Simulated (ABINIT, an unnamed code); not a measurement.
# A GW run on BiTeI (P3m1) in ABINIT, with inputs changed, part 2 of 2

Aim: change inputs of a GW run on BiTeI (P3m1) and see what moves.

ABINIT 10.8.3; LDA and many-body steps on it, plane waves. Known limits of the many-body steps: not at the basis limit; exchange with frozen shells missing; no spin-orbit coupling; coarse k mesh.

So far. Step 2 (Screening, 3×3×2 mesh, 311 bands, screening to 176.9 eV): Local fields lower ε∞ by 18 %. On a Γ-centred mesh this coarse the value itself is usually too large, while a short band sum pulls it down. Step 3 (Base): The gap on the mesh goes from 1.12 eV to 1.58 eV, a correction of +0.46 eV.

### 5. Another k mesh than the file's

Level of this step: G0W0 on LDA, plane waves, norm-conserving pseudopotentials (ABINIT).

run.abi reads:

```
acell 3*1.0 Angstrom
rprim 
  4.339000001720 -0.000000000399 0.000000000000
  -2.169500000514 3.757684228710 0.000000000000
  0.000000000000 0.000000000000 6.854000000000
ntypat 3
znucl 83 52 53
natom 3
typat 1 2 3
xred 
  -0.000000000000 -0.000000000000 0.921045105949
  0.666666666667 0.333333333333 0.674954292903
  0.333333333333 0.666666666667 0.223300591148
pp_dirpath "pseudos"
pseudos "Bi.upf, Te.upf, I.upf"
ecut 34
ngkpt 4 4 3
nshiftk 1
shiftk 0 0 0
kptopt 1
chksymbreak 0
istwfk *1
occopt 1
irdwfk 1
optdriver 4
nband 311
gwcalctyp 0
ecutsigx 34
symsigma 1
nkptgw 2
kptgw 
  0.0000000000 0.0000000000 0.5000000000
  0.0000000000 0.0000000000 0.0000000000
bdgw 
  17 22
  17 22
ecuteps 6.5
irdscr 1
ppmodel 1
indata_prefix "in"
outdata_prefix "out"
tmpdata_prefix "tmp"
```

Run with:

```sh
$ OMP_NUM_THREADS=1 mpirun -n 8 abinit run.abi > log
```

Output:

```text
.Version 10.8.3 of ABINIT. v10.8.2 released Aug 2026.

 Symmetries : space group P3 m 1 (#156); Bravais hP (primitive hexag.)
================================================================================
 Values of the parameters that define the memory need of the present run
     intxc =       0    ionmov =       0      iscf =       7    lmnmax =       6
     lnmax =       6     mgfft =      72  mpssoang =       3    mqgrid =    3400
     natom =       3  nloc_mem =       1    nspden =       1   nspinor =       1
    nsppol =       1      nsym =       6    n1xccc =    2501    ntypat =       3
    occopt =       1   xclevel =       1
-    mband =         311        mffmem =           1         mkmem =           2
       mpw =        7173          nfft =      145800          nkpt =           9
================================================================================
  Rough estimation (10% accuracy) of disk space for files :
================================================================================

--------------------------------------------------------------------------------
------------- Echo of variables that govern the present computation ------------
--------------------------------------------------------------------------------
 -outvars: echo values of preprocessed input variables --------
            acell      1.8897261259E+00  1.8897261259E+00  1.8897261259E+00 Bohr

             bdgw          17      22      17      22
      chksymbreak           0
             ecut      3.40000000E+01 Hartree
          ecuteps      6.50000000E+00 Hartree
         ecutsigx      3.40000000E+01 Hartree
          ecutwfn      3.40000000E+01 Hartree
-          fftalg         312
           irdscr           1
           irdwfk           1

[...]
Unit cell volume ucvol=  7.5413767E+02 bohr^3
 Angles (23,13,12)=  9.00000000E+01  9.00000000E+01  1.20000000E+02 degrees

--- Pseudopotential description ------------------------------------------------
- Bi Generated using ONCVPSP code by D. R. Hamann
- 83.00000  15.00000  180309                  znucl, zion, pspdat
12 -1012 2 -1 1454                            pspcod,pspxc,lmax,lloc,mmax
     nproj     2     2     2
  pspatm : epsatm=   42.70767148
         --- l  ekb(1:nproj) -->
[...]
pspatm: atomic psp has been read  and splines computed

- Te Generated using ONCVPSP code by D. R. Hamann
- 52.00000  16.00000  180309                  znucl, zion, pspdat
12 -1012 2 -1 1278                            pspcod,pspxc,lmax,lloc,mmax
     nproj     2     2     2
  pspatm : epsatm=   36.15519577
         --- l  ekb(1:nproj) -->
[...]
pspatm: atomic psp has been read  and splines computed

- I Generated using ONCVPSP code by D. R. Hamann
- 53.00000   7.00000  180309                  znucl, zion, pspdat
12 -1012 2 -1 1182                            pspcod,pspxc,lmax,lloc,mmax
     nproj     2     2     2
  pspatm : epsatm=   17.18700033
         --- l  ekb(1:nproj) -->
[...]
1    4.111818    0.765559
             2    4.094654    0.714134
 pspatm: atomic psp has been read  and splines computed

   3.64989497E+03                                ecore*ucvol(ha*bohr**3)
--------------------------------------------------------------------------------

--- !ERROR
message: |
    Cannot continue, basic dimensions/parameters reported in the header do not agree with input file.
    Check consistency between the content of the WFK external file and the input file.

--- !ERROR
message: |
    Cannot continue, basic dimensions/parameters reported in the header do not agree with input file.
    Check consistency between the content of the WFK external file and the input file.

--- from the log ---
Cannot continue, basic dimensions/parameters reported in the header do not agree with input file.
    Check consistency between the content of the WFK external file and the input file.
```

The run stopped with an error.

The program's words: Cannot continue, basic dimensions/parameters reported in the header do not agree with input file. Check consistency between the content of the WFK external file and the input file.

The fault put into this input: another k mesh than the file's.

### 6. The runs together

| run | mesh | bands | screening cutoff (eV) | DFT gap (eV) | gap on the mesh (eV) | direct (eV) | ε∞ used |
| --- | --- | --- | --- | --- | --- | --- | --- |
| base | 3×3×2 | 311 | 176.9 | 1.118 | 1.581 | 1.581 | 15.63 |
| scissors in G | 3×3×2 | 311 | 176.9 | 1.118 | 1.674 | 1.674 | 15.63 |

### 7. What came out

```
base          : 1.581 eV
scissors in G : 1.674 eV
known limits  : not at the basis limit; exchange with frozen shells missing; no spin-orbit coupling; coarse k mesh
```

What this shows: Scissors in G: +0.093 eV against base (keys changed: mbpt_sciss). Bands and cutoff are finite, so the gap is not at the basis limit. The miss can reach some tenths of an eV and take either sign; the mesh is an error of its own. In the G0W0 runs levels were corrected at 2 k points alone, so a gap called «on the mesh» is the least over those, and an edge elsewhere would be missed. The 3×3×2 mesh is coarse for this cell, which bears on the long-range parts of exchange and screening. Where an edge is built on 6p states of lead, bismuth or thallium, scalar-relativistic gaps usually stand too wide, by a few tenths to over one eV. The norm-conserving file of at least one element keeps a d shell over frozen s and p shells of the same row. Exchange with those shells is missing from the self-energy, an error of 0.3 to 0.9 eV in cases checked, whose sign depends on which edge lies on those atoms. The many-body steps are scalar-relativistic: spin-orbit coupling is not in them.

[Paths, hosts, dates, memory and timing lines, banners, echoed tables and standing remarks are left out of the program output.]

[Logs are printed without paths, hosts, clocks, repeated set-up lines and the standing remarks that a program may print on its own settings, such as how far it seeks lower states.]

[Runs of the session that timed out or met a known fault of the program may be left out.]

[Hosts, paths, dates, database ids (printed as entryN), source tags and the programs' standing remarks are cut or masked in the printed files.]

[G0W0 gaps are taken among the corrected bands and points alone; a level outside them can change the order at an edge.]

[Where the unnamed code stands beside ABINIT at settings called matched, ABINIT's density can come from a denser mesh and the files from another edition; pairs whose starting gaps differed by over 0.03 eV were left out, so agreement reads better than it is.]
